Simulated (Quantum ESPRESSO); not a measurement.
# CaF2 (Fluorite): potentials for phonons

Wanted: the same phonon run on CaF2 (Fluorite) at several levels.

Main program and level: Quantum ESPRESSO 7.5; DFT LDA, scalar-relativistic, plane waves, PseudoDojo norm-conserving pseudopotentials.

Experimental background.

“Microwave characterisation of CaF2 at cryogenic temperatures using a dielectric resonator technique” (2012, arxiv:1209.0110) reports for CaF2, fluorite, by TE011 dielectric resonator (Bridgman-grown crystal machined into a cylinder, 81 K): static dielectric constant (real relative permittivity at 29.25 GHz, 81 K) 6.505 ± 0.026 [Microwave value at 29.25 GHz; uncertainty dominated by sample dimensions].

## (1) Starting point

Symmetry: Fm-3m, No. 225, cubic system. The conventional cell has a = 5.462 Å, b = 5.462 Å, c = 5.462 Å, α = 90.00°, β = 90.00°, γ = 90.00°. Ca has 8 F at 2.37 Å nearest. F has 4 Ca at 2.37 Å nearest. Farther neighbours and most contacts between anions are not listed.

## (2) A first look

Before anything dear is run, a loose run with smearing shows whether this is a metal and how far the cell is from rest.

The input, probe.in:

```
 &control
    calculation='scf',
    prefix='x',
    outdir='./tmp',
    pseudo_dir='./pseudo',
    tprnfor=.true.,
    tstress=.true.,
    verbosity='high',
 /
 &system
    ibrav=0,
    nat=3,
    ntyp=2,
    ecutwfc=84.0,
    occupations='smearing',
    smearing='gaussian',
    degauss=0.01,
 /
 &electrons
    conv_thr=1.0d-07,
    mixing_beta=0.7,
    electron_maxstep=100,
 /
ATOMIC_SPECIES
 Ca     40.0780  Ca.upf
 F      18.9984  F.upf
CELL_PARAMETERS angstrom
     0.000000000    2.731000000    2.731000000
     2.731000000    0.000000000    2.731000000
     2.731000000    2.731000000    0.000000000
ATOMIC_POSITIONS crystal
 Ca     0.000000000   0.000000000   0.000000000
 F      0.250000000   0.250000000   0.250000000
 F      0.750000000   0.750000000   0.750000000
K_POINTS automatic
 6 6 6 0 0 0
```

On the command line:

```
$ OMP_NUM_THREADS=1 mpirun -n 4 pw.x -nk 4 -in probe.in > probe.out
```

Output:

```text
[banners, grids, parts of the stress and lines that vanish by symmetry left out]
Program PWSCF v.7.5
     Message from routine setup:
     using ibrav=0 with symmetry is DISCOURAGED, use correct ibrav instead
[...]
kinetic-energy cutoff     =      84.0000  Ry
     charge density cutoff     =     336.0000  Ry
     scf convergence threshold =      1.0E-07
[...]
Exchange-correlation= SLA  PW   NOGX NOGC
                           (   1   4   0   0   0   0   0)
[...]
48 Sym. Ops., with inversion, found
[...]
(     0          1          0      )
                  (     0          0          1      )
[...]
( -0.0000000  1.0000000  0.0000000 )
                  ( -0.0000000  0.0000000  1.0000000 )
[...]
(     1          0         -1      )
                  (     0          0         -1      )
[...]
(    -1          1          0      )
                  (     0          1         -1      )
[...]
( -1.0000000  0.0000000 -0.0000000 )
                  ( -0.0000000  1.0000000 -0.0000000 )
[...]
number of k points=    16  Gaussian smearing, width (Ry)=  0.0100
[...]
End of self-consistent calculation
[...]
the Fermi energy is     9.3546 ev
!    total energy              =    -176.20077868 Ry
[...]
convergence has been achieved in   8 iterations
[...]
atom    1 type  1   force =     0.00000000    0.00000000    0.00000000
     atom    2 type  2   force =    -0.00000000   -0.00000000    0.00000000
     atom    3 type  2   force =    -0.00000000    0.00000000    0.00000000
[...]
Total force =     0.000000     Total SCF correction =     0.000000
[...]
total   stress  (Ry/bohr**3)                   (kbar)     P=      -67.52
[...]
XML data file, charge density, pseudopotentials, collected wavefunctions

   JOB DONE.
```

Elapsed: 3.2 s, on 4 MPI ranks of Intel Xeon 6975P-C (Granite Rapids), shared host; 12 s of CPU time.

This step gave:

- volume per atom: 13.58 Å³
- pressure: -6.752 GPa
- gap on the k-mesh: 6.947 eV

A gap of 6.9 eV opens on this mesh, so the crystal is taken as an insulator; the start stands at -6.8 GPa.

## (3) Relaxing the cell and atoms

The relaxation runs at a cutoff a fifth above that of the response, since stress converges more slowly with the basis than frequencies do. Forces and stress are brought to rest with tight thresholds.

The input, relax.in:

```
 &control
    calculation='vc-relax',
    prefix='x',
    outdir='./tmp',
    pseudo_dir='./pseudo',
    tprnfor=.true.,
    tstress=.true.,
    forc_conv_thr=2.0d-05,
    etot_conv_thr=1.0d-07,
    nstep=40,
 /
 &system
    ibrav=0,
    nat=3,
    ntyp=2,
    ecutwfc=101,
    occupations='fixed',
    nbnd=14,
 /
 &electrons
    conv_thr=1.0d-11,
    mixing_beta=0.7,
    electron_maxstep=100,
 /
 &ions
 /
 &cell
    press_conv_thr=0.2,
 /
ATOMIC_SPECIES
 Ca     40.0780  Ca.upf
 F      18.9984  F.upf
CELL_PARAMETERS angstrom
     0.000000000    2.731000000    2.731000000
     2.731000000    0.000000000    2.731000000
     2.731000000    2.731000000    0.000000000
ATOMIC_POSITIONS crystal
 Ca     0.000000000   0.000000000   0.000000000
 F      0.250000000   0.250000000   0.250000000
 F      0.750000000   0.750000000   0.750000000
K_POINTS automatic
 6 6 6 0 0 0
```

On the command line:

```
$ OMP_NUM_THREADS=1 mpirun -n 4 pw.x -nk 4 -in relax.in > relax.out
```

Output:

```text
[banners, grids, parts of the stress and lines that vanish by symmetry left out]
[banner, memory and clock lines left out]
Program PWSCF v.7.5

[...]
kinetic-energy cutoff     =     101.0000  Ry
     charge density cutoff     =     404.0000  Ry
     scf convergence threshold =      1.0E-11
[...]
energy convergence thresh.=      1.0E-07
     force convergence thresh. =      2.0E-05
     press convergence thresh. =      2.0E-01
     Exchange-correlation= SLA  PW   NOGX NOGC
                           (   1   4   0   0   0   0   0)
[...]
48 Sym. Ops., with inversion, found
[...]
number of k points=    16
[...]
End of self-consistent calculation
[...]
highest occupied, lowest unoccupied level (ev):     2.9672    9.9147
!    total energy              =    -176.20082588 Ry
[...]
convergence has been achieved in  11 iterations
[...]
atom    1 type  1   force =    -0.00000000    0.00000000    0.00000000
     atom    2 type  2   force =     0.00000000   -0.00000000    0.00000000
     atom    3 type  2   force =    -0.00000000    0.00000000   -0.00000000
     Total force =     0.000000     Total SCF correction =     0.000000
[...]
total   stress  (Ry/bohr**3)                   (kbar)     P=      -67.04
[...]
number of bfgs steps    =   0
[...]
CELL_PARAMETERS (angstrom)
[...]
ATOMIC_POSITIONS (crystal)
Ca               0.0000000000       -0.0000000000       -0.0000000000
F                0.2500000000        0.2500000000        0.2500000000
F                0.7500000000        0.7500000000        0.7500000000
[...]
New effective cutoffs (rho, wfc):  412.52  103.34
[...]
End of self-consistent calculation
[...]
highest occupied, lowest unoccupied level (ev):     3.3076   10.4606
!    total energy              =    -176.20426147 Ry
[...]
convergence has been achieved in   7 iterations
[...]
atom    1 type  1   force =     0.00000000   -0.00000000   -0.00000000
     atom    2 type  2   force =     0.00000000   -0.00000000    0.00000000
     atom    3 type  2   force =    -0.00000000    0.00000000   -0.00000000
     Total force =     0.000000     Total SCF correction =     0.000000
[...]
total   stress  (Ry/bohr**3)                   (kbar)     P=      -40.87
[...]
number of bfgs steps    =   1
[...]
CELL_PARAMETERS (angstrom)
[...]
ATOMIC_POSITIONS (crystal)
Ca               0.0000000000       -0.0000000000       -0.0000000000
[...]
New effective cutoffs (rho, wfc):  426.90  106.94
[...]
End of self-consistent calculation
[...]
highest occupied, lowest unoccupied level (ev):     3.8427   11.3137
!    total energy              =    -176.20588839 Ry
[...]
convergence has been achieved in   9 iterations
[...]
atom    1 type  1   force =     0.00000000    0.00000000   -0.00000000
     atom    2 type  2   force =     0.00000000    0.00000000    0.00000000
     atom    3 type  2   force =     0.00000000    0.00000000   -0.00000000
     Total force =     0.000000     Total SCF correction =     0.000000
[...]
total   stress  (Ry/bohr**3)                   (kbar)     P=        7.23
[...]
number of bfgs steps    =   2
[...]
CELL_PARAMETERS (angstrom)
[...]
ATOMIC_POSITIONS (crystal)
[...]
New effective cutoffs (rho, wfc):  424.75  106.40
[...]
End of self-consistent calculation
[...]
highest occupied, lowest unoccupied level (ev):     3.7621   11.1854
!    total energy              =    -176.20593129 Ry
[...]
convergence has been achieved in   8 iterations
[...]
atom    1 type  1   force =    -0.00000000    0.00000000    0.00000000
     atom    2 type  2   force =     0.00000000    0.00000000    0.00000000
     atom    3 type  2   force =     0.00000000    0.00000000   -0.00000000
     Total force =     0.000000     Total SCF correction =     0.000000
[...]
total   stress  (Ry/bohr**3)                   (kbar)     P=       -0.58
[...]
number of bfgs steps    =   3
[...]
CELL_PARAMETERS (angstrom)
[...]
ATOMIC_POSITIONS (crystal)
[...]
New effective cutoffs (rho, wfc):  424.91  106.44
[...]
End of self-consistent calculation
[...]
highest occupied, lowest unoccupied level (ev):     3.7680   11.1949
!    total energy              =    -176.20593158 Ry
[...]
convergence has been achieved in   5 iterations
[...]
atom    1 type  1   force =    -0.00000000    0.00000000    0.00000000
     atom    2 type  2   force =    -0.00000000    0.00000000    0.00000000
     atom    3 type  2   force =     0.00000000   -0.00000000   -0.00000000
     Total force =     0.000000     Total SCF correction =     0.000000
[...]
total   stress  (Ry/bohr**3)                   (kbar)     P=       -0.01
[...]
number of bfgs steps    =   4
[...]
small trust_radius: resetting bfgs history
[...]
CELL_PARAMETERS (angstrom)
[...]
ATOMIC_POSITIONS (crystal)
[...]
New effective cutoffs (rho, wfc):  424.91  106.44
[...]
End of self-consistent calculation
[...]
highest occupied, lowest unoccupied level (ev):     3.7681   11.1950
!    total energy              =    -176.20593158 Ry
[...]
convergence has been achieved in   2 iterations
[...]
atom    1 type  1   force =     0.00000000   -0.00000000   -0.00000000
     atom    2 type  2   force =    -0.00000000    0.00000000    0.00000000
     atom    3 type  2   force =    -0.00000000   -0.00000000    0.00000000
     Total force =     0.000000     Total SCF correction =     0.000000
[...]
total   stress  (Ry/bohr**3)                   (kbar)     P=       -0.00
[...]
bfgs converged in   6 scf cycles and   5 bfgs steps
[...]
End of BFGS Geometry Optimization
     Final enthalpy           =    -176.2059315784 Ry
     File ./tmp/x.bfgs deleted, as requested
[...]
CELL_PARAMETERS (angstrom)
[...]
ATOMIC_POSITIONS (crystal)
[...]
F                0.2500000000        0.2500000000        0.2500000000
F                0.7500000000        0.7500000000        0.7500000000
[...]
Final scf calculation at the relaxed structure.
[...]
kinetic-energy cutoff     =     101.0000  Ry
     charge density cutoff     =     404.0000  Ry
     scf convergence threshold =      1.0E-13
[...]
press convergence thresh. =      2.0E-01
     Exchange-correlation= SLA  PW   NOGX NOGC
                           (   1   4   0   0   0   0   0)
[...]
48 Sym. Ops., with inversion, found
[...]
number of k points=    16
[...]
c_bands:  1 eigenvalues not converged
     c_bands:  1 eigenvalues not converged
[...]
End of self-consistent calculation
[...]
highest occupied, lowest unoccupied level (ev):     3.7681   11.1950
!    total energy              =    -176.20592231 Ry
[...]
convergence has been achieved in  11 iterations
[...]
atom    1 type  1   force =     0.00000000   -0.00000000    0.00000000
     atom    2 type  2   force =    -0.00000000    0.00000000   -0.00000000
     atom    3 type  2   force =     0.00000000   -0.00000000    0.00000000
     Total force =     0.000000     Total SCF correction =     0.000000
[...]
total   stress  (Ry/bohr**3)                   (kbar)     P=       -0.08
[...]
XML data file, charge density, pseudopotentials, collected wavefunctions
```

Elapsed: 18 s, on 4 MPI ranks; 70 s of CPU time.

Step by step:

```
step  energy less that of the first step (eV)  largest force (eV/Å)  pressure (GPa)  volume (Å³)
   1                                   0.0000                0.0000           -6.70        40.74
   2                                  -0.0467                0.0000           -4.09        39.36
   3                                  -0.0689                0.0000            0.72        37.39
   4                                  -0.0695                0.0000           -0.06        37.67
   5                                  -0.0695                0.0000            0.00        37.65
   6                                  -0.0695                0.0000            0.00        37.65
   7                                  -0.0693                0.0000           -0.01        37.65
```

```
conventional cell, symmetrised  before  after  change
                         a (Å)   5.462  5.320  -2.6 %
                         b (Å)   5.462  5.320  -2.6 %
                         c (Å)   5.462  5.320  -2.6 %
              volume (Å³/atom)   13.58  12.55  -7.6 %
```

Final coordinates:

```
CELL_PARAMETERS angstrom
0.00000 2.66021 2.66021
2.66021 0.00000 2.66021
2.66021 2.66021 0.00000
ATOMIC_POSITIONS crystal
Ca 0.00000 0.00000 0.00000
F 0.25000 0.25000 0.25000
F 0.75000 0.75000 0.75000
```

The last row of the table of steps is pw.x's closing run on a basis chosen anew for the final cell, so its energy can jump.

Read from the output:

```yaml
volume_per_atom: 12.55 Å³
pressure: -0.008 GPa
gap_on_the_k_mesh: 7.427 eV
```

The volume changes by -7.6 % from the cell with which this run began.

## (4) Self-consistent run for the response

The response is built on this ground state, so it is converged far tighter than an energy would need. With a gap, occupations are fixed, which also allows the response to an electric field.

The input, scf.in:

```
 &control
    calculation='scf',
    prefix='x',
    outdir='./tmp',
    pseudo_dir='./pseudo',
    tprnfor=.true.,
    tstress=.true.,
 /
 &system
    ibrav=0,
    nat=3,
    ntyp=2,
    ecutwfc=84.0,
    occupations='fixed',
    nbnd=14,
 /
 &electrons
    conv_thr=1.0d-12,
    mixing_beta=0.7,
    electron_maxstep=100,
 /
ATOMIC_SPECIES
 Ca     40.0780  Ca.upf
 F      18.9984  F.upf
CELL_PARAMETERS angstrom
     0.000000000    2.660210957    2.660210957
     2.660210957    0.000000000    2.660210957
     2.660210957    2.660210957    0.000000000
ATOMIC_POSITIONS crystal
 Ca     0.000000000   0.000000000   0.000000000
 F      0.250000000   0.250000000   0.250000000
 F      0.750000000   0.750000000   0.750000000
K_POINTS automatic
 6 6 6 0 0 0
```

On the command line:

```
$ OMP_NUM_THREADS=1 mpirun -n 4 pw.x -nk 4 -in scf.in > scf.out
```

Output:

```text
[banners, grids, parts of the stress and lines that vanish by symmetry left out]
[banner, memory and clock lines left out]
Program PWSCF v.7.5

[...]
kinetic-energy cutoff     =      84.0000  Ry
     charge density cutoff     =     336.0000  Ry
     scf convergence threshold =      1.0E-12
[...]
Exchange-correlation= SLA  PW   NOGX NOGC
                           (   1   4   0   0   0   0   0)
[...]
48 Sym. Ops., with inversion, found
[...]
number of k points=    16
[...]
End of self-consistent calculation
[...]
highest occupied, lowest unoccupied level (ev):     3.7680   11.1950
!    total energy              =    -176.20587441 Ry
[...]
convergence has been achieved in  13 iterations
[...]
atom    1 type  1   force =     0.00000000   -0.00000000    0.00000000
     atom    2 type  2   force =     0.00000000    0.00000000    0.00000000
     atom    3 type  2   force =     0.00000000    0.00000000    0.00000000
     Total force =     0.000000     Total SCF correction =     0.000000
[...]
total   stress  (Ry/bohr**3)                   (kbar)     P=       -0.11
[...]
XML data file, charge density, pseudopotentials, collected wavefunctions
```

Run time: 5.4 s. Hardware: 4 MPI ranks.

Read from the output:

* pressure: -0.01100 GPa

The cell stands at -0.011 GPa, close enough for phonons.

(Continued in part 2 of 3.)

[Host names and launcher messages were left out of these logs when they were recorded.]

[Logs are printed without paths, hosts, clocks, repeated set-up lines and the standing remarks that a program may print on its own settings, such as how far it seeks lower states.]

[Hosts, paths, dates, database ids (printed as entryN), source tags and the programs' standing remarks are cut or masked in the printed files.]
